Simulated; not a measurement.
# NiH (Fm-3m): converging a phonon calculation, part 3 of 3

Wanted: convergence of the phonons of NiH (Fm-3m) against cost.

DFT PBEsol, scalar-relativistic, plane waves, PAW; PAW set soft_1.

So far. Step 11 (Another k mesh, q mesh 2×2×2): The highest optical mode at the zone centre (no LO-TO term) is 593.7 cm⁻¹, +0.0 cm⁻¹ against the base run. Step 12 (Another k mesh, k-mesh 30×30×30, q mesh 2×2×2): The highest optical mode at the zone centre (no LO-TO term) is 596.0 cm⁻¹, +2.2 cm⁻¹ against the base run. The relaxed cell has a = 3.670 Å (conventional setting).

## (16) Another cutoff, cutoff 290 eV, q mesh 2×2×2

The cutoff is set to 290 eV on a small fixed q mesh.

input.yaml

```yaml
crystal:
  lattice:
    - [0.0, 1.8349658991, 1.8349658991]
    - [1.8349658991, 0.0, 1.8349658991]
    - [1.8349658991, 1.8349658991, 0.0]
  atoms:
    - { symbol: Ni, position: [0.0, 0.0, 0.0] }
    - { symbol: H, position: [0.5, 0.5, 0.5] }
kpoints:
  mp_grid: { grid: [20, 20, 20] }
hamiltonian:
  xc: pbesol
  pseudopotentials: { kind: paw, paw: { folder: soft_1 }, xc_functional: pbe }
scf:
  occupations: { method: methfessel_paxton, width: 0.2 }
output:
  eigenvalues: true
phonons:
  method: dfpt
  qmesh: [2, 2, 2]
  temperatures: { t_max: 1000, t_step: 50 }
  qpath:
    path:
      - [[0.0, 0.0, 0.0], [0.5, 0.0, 0.5], [0.625, 0.25, 0.625]]
      - [[0.375, 0.375, 0.75], [0.0, 0.0, 0.0], [0.5, 0.5, 0.5], [0.5, 0.25, 0.75], [0.5, 0.0, 0.5]]
    npoints: 10
basis:
  ecutwfc: 290
```

On the command line:

```
$ dft run input.yaml --threads 4 --pin off --max-ram 10240MiB --backend cpu --events-out ev --progress --plain --runs-dir out
```

Numbers of over 12 decimals in the logs are rounded to 6 here.

What it wrote:

```text
[...]
Crystal: 2 atoms, lattice volume = 12.357 Å³
Basis set: ecut = 290 eV, 137 PW (Γ), exchange–correlation on 30×30×30 points (8 copies of the dense FFT grid, shifted against one another)
Bands: 14, of which v1, the nominal top of the filled ones, is band 10 counted from 1 (9 counted from 0)
Symmetry: 48 space group operations
k-points: 256 of 8000
[...]
SCF iter   1: F=—  HF=-5820.310421 eV  |F-HF|=—  |Δ(HF+E_count)|=         —  Δρ=2.75e-2  dr2=5.53e-2  ethr=3.10e-3  ⟨swp⟩=3.9  Hψ=14735  notcnv=0
[...]
SCF iter   7: F=-5820.330955 eV  HF=-5820.330955 eV  |F-HF|=0.00e0  |Δ(HF+E_count)|=  2.82e-11  S|Δr|=    0.00e0  Δρ=1.17e-7  dr2=5.69e-13  ethr=1.00e-12  ⟨swp⟩=4.3  Hψ=15845  notcnv=0
SCF 1 converged in 7 iterations: F = -5820.330955 eV  dr2 = 5.69e-13
[...]
SCF converged after 7 iterations
[...]
Free energy (F): -5820.330955 eV
[...]
Internal energy: -5820.334294 eV  (E = F + TS)
E sigma→0 (E₀):  -5820.331789 eV
Entropy (-TS):   0.003339 eV (1.669 meV/atom)
Fermi energy:    17.118555 eV
[...]
--- Band table (eV; the first three rows and the last of 256) ---
  k-point 0: bands = [... 6 lower, 15.0230, 15.0230, 15.9232, 15.9232, 32.2629, 38.3051, 38.5462, 38.5462]
  k-point 1: bands = [... 6 lower, 15.0432, 15.0432, 15.9122, 15.9122, 31.7936, 37.7459, 38.4698, 38.4698]
  k-point 2: bands = [... 6 lower, 15.0961, 15.0961, 15.8653, 15.8653, 30.6066, 36.4923, 38.2785, 38.2785]
  k-point 255: bands = [... 6 lower, 14.1540, 15.6364, 16.8570, 20.3793, 22.5775, 22.5775, 25.0805, 40.2549]
[...]
ASR residual: 3.365e-5 → 0.000e0 eV/Å²; symmetrization residual: 2.692e-7 eV/Å²
  ASR residual per site (eV/Å²): 8.76e-6 3.37e-5
  Γ frequencies (cm⁻¹): 0.00 0.00 0.00 557.39 557.39 557.39
--- Phonons (arbitrary-q DFPT): 3 irreducible q on the 2×2×2 mesh ---
[...]
interpolated dispersion: 62 rows × 6 modes
[...]
```

The job ended after 22 s (4 threads of AMD EPYC 9R14 (Zen 4), shared host; peak memory 1.2 GiB; 76 s of CPU time).

The run finished; it serves as a test, and its numbers are not taken as the result.

## (17) Another cutoff, cutoff 360 eV, q mesh 2×2×2

The cutoff is set to 360 eV on a small fixed q mesh.

Edit input.yaml of step 16 so:

```diff
@@ -27,2 +27,2 @@
 basis:
-  ecutwfc: 290
+  ecutwfc: 360
```

What it wrote:

```text
[...]
Crystal: 2 atoms, lattice volume = 12.357 Å³
Basis set: ecut = 360 eV, 181 PW (Γ), exchange–correlation on 36×36×36 points (8 copies of the dense FFT grid, shifted against one another)
Bands: 14, of which v1, the nominal top of the filled ones, is band 10 counted from 1 (9 counted from 0)
Symmetry: 48 space group operations
k-points: 256 of 8000
[...]
k-point 255: bands = [... 6 lower, 14.2234, 15.7306, 16.9511, 20.5002, 22.6020, 22.6020, 25.1118, 40.1555]
[...]
ASR residual: 2.915e-5 → 0.000e0 eV/Å²; symmetrization residual: 1.251e-7 eV/Å²
  ASR residual per site (eV/Å²): 2.92e-5 1.03e-5
  Γ frequencies (cm⁻¹): 0.00 0.00 0.00 595.20 595.20 595.20
--- Phonons (arbitrary-q DFPT): 3 irreducible q on the 2×2×2 mesh ---
[...]
interpolated dispersion: 62 rows × 6 modes
[...]
[key lines of the parts left out:]
SCF converged after 7 iterations
Free energy (F): -5820.847120 eV
Fermi energy:    17.204626 eV
```

Wall time 23 s (4 threads); peak memory 1.3 GiB; 84 s of CPU time.

Frequencies (cm⁻¹) solved at each irreducible wavevector; negative means imaginary. Frequencies by wavevector, by row:

```csv
q in reciprocal lattice units,star,mode 1,mode 2,mode 3,mode 4,mode 5,mode 6
0 0 0,1,0,0,0,595.2,595.2,595.2
0 0 -0.5,4,148.2,148.2,290.9,729.8,729.8,976.8
0 -0.5 -0.5,3,189,189,252.4,648.4,648.4,789.8
```

The highest optical mode at the zone centre (no LO-TO term) is 595.2 cm⁻¹, +1.5 cm⁻¹ against the base run.

## (18) Another cutoff, cutoff 550 eV, q mesh 2×2×2

The cutoff is set to 550 eV on a small fixed q mesh.

Edit input.yaml of step 17 so:

```diff
@@ -27,2 +27,2 @@
 basis:
-  ecutwfc: 360
+  ecutwfc: 550
```

What it wrote:

```text
[...]
Crystal: 2 atoms, lattice volume = 12.357 Å³
Basis set: ecut = 550 eV, 339 PW (Γ), exchange–correlation on 40×40×40 points (8 copies of the dense FFT grid, shifted against one another)
Bands: 14, of which v1, the nominal top of the filled ones, is band 10 counted from 1 (9 counted from 0)
Symmetry: 48 space group operations
k-points: 256 of 8000
[...]
k-point 255: bands = [... 6 lower, 14.2240, 15.7320, 16.9531, 20.5021, 22.5989, 22.5989, 25.1107, 40.1022]
[...]
ASR residual: 2.155e-4 → 0.000e0 eV/Å²; symmetrization residual: 9.292e-8 eV/Å²
  ASR residual per site (eV/Å²): 2.15e-4 1.21e-5
  Γ frequencies (cm⁻¹): 0.00 0.00 0.00 597.30 597.30 597.30
--- Phonons (arbitrary-q DFPT): 3 irreducible q on the 2×2×2 mesh ---
[...]
interpolated dispersion: 62 rows × 6 modes
[...]
[key lines of the parts left out:]
SCF converged after 7 iterations
Free energy (F): -5820.866044 eV
Fermi energy:    17.205459 eV
```

Wall time 35 s (4 threads); peak memory 1.7 GiB; 2.2 min of CPU time.

The highest optical mode at the zone centre (no LO-TO term) is 597.3 cm⁻¹, +3.6 cm⁻¹ against the base run.

## (19) What came out

| Property | Result |
| --- | --- |
| mean frequency, q mesh 2×2×2 | 468 cm⁻¹ |
| mean frequency, q mesh 3×3×3 | 462 cm⁻¹ |
| mean frequency, q mesh 6×6×6 | 462 cm⁻¹ |
| highest optical mode at the zone centre (no LO-TO term), k-mesh 6×6×6 | 647 cm⁻¹ |
| highest optical mode at the zone centre (no LO-TO term), k-mesh 10×10×10 | 605 cm⁻¹ |
| highest optical mode at the zone centre (no LO-TO term), k-mesh 16×16×16 | 594 cm⁻¹ |
| highest optical mode at the zone centre (no LO-TO term), k-mesh 20×20×20 | 594 cm⁻¹ |
| highest optical mode at the zone centre (no LO-TO term), k-mesh 30×30×30 | 596 cm⁻¹ |
| highest optical mode at the zone centre (no LO-TO term), cutoff 170 eV | 1610 cm⁻¹ |
| highest optical mode at the zone centre (no LO-TO term), cutoff 230 eV | 754 cm⁻¹ |
| highest optical mode at the zone centre (no LO-TO term), cutoff 290 eV | 557 cm⁻¹ |
| highest optical mode at the zone centre (no LO-TO term), cutoff 360 eV | 595 cm⁻¹ |
| highest optical mode at the zone centre (no LO-TO term), cutoff 550 eV | 597 cm⁻¹ |

In words: Over the whole q mesh series, coarse runs included, the mean frequency runs from 461.8 to 467.9 cm⁻¹; from 3×3×3 on it stays within 0.3 cm⁻¹ of the finest run (6×6×6), against a tolerance of 4.6. The k mesh changes along this series too, so part of the change is its. Over the whole k mesh series, coarse runs included, the lowest mode on the q mesh (acoustic modes at Γ apart) runs from 141.3 to 148.8 cm⁻¹; from 10×10×10 on all solved modes stay within 8.9 cm⁻¹ of the finest run (30×30×30), against a tolerance of 9.7. Over the whole cutoff series, coarse runs included, the lowest mode on the q mesh (acoustic modes at Γ apart) runs from -79.6 to 506.2 cm⁻¹; from 360 eV on all solved modes stay within 2.3 cm⁻¹ of the finest run (550 eV), against a tolerance of 9.8. All runs share the cell relaxed at the base settings, which is not exactly at rest under another k mesh or cutoff. With no gap, or one that is small against the smearing, the frequencies hang on the k mesh and the smearing, most of all near Kohn anomalies. The phonon runs are without spin polarisation, although the cell has an odd electron count. The PAW files were made for PBE and serve the other functionals too. These are harmonic frequencies at zero temperature: anharmonic shifts, linewidths and thermal expansion are left out.

[Logs are printed without paths, hosts, clocks, repeated set-up lines and the standing remarks that a program may print on its own settings, such as how far it seeks lower states.]

[Hosts, paths, dates, database ids (printed as entryN), source tags and the programs' standing remarks are cut or masked in the printed files.]
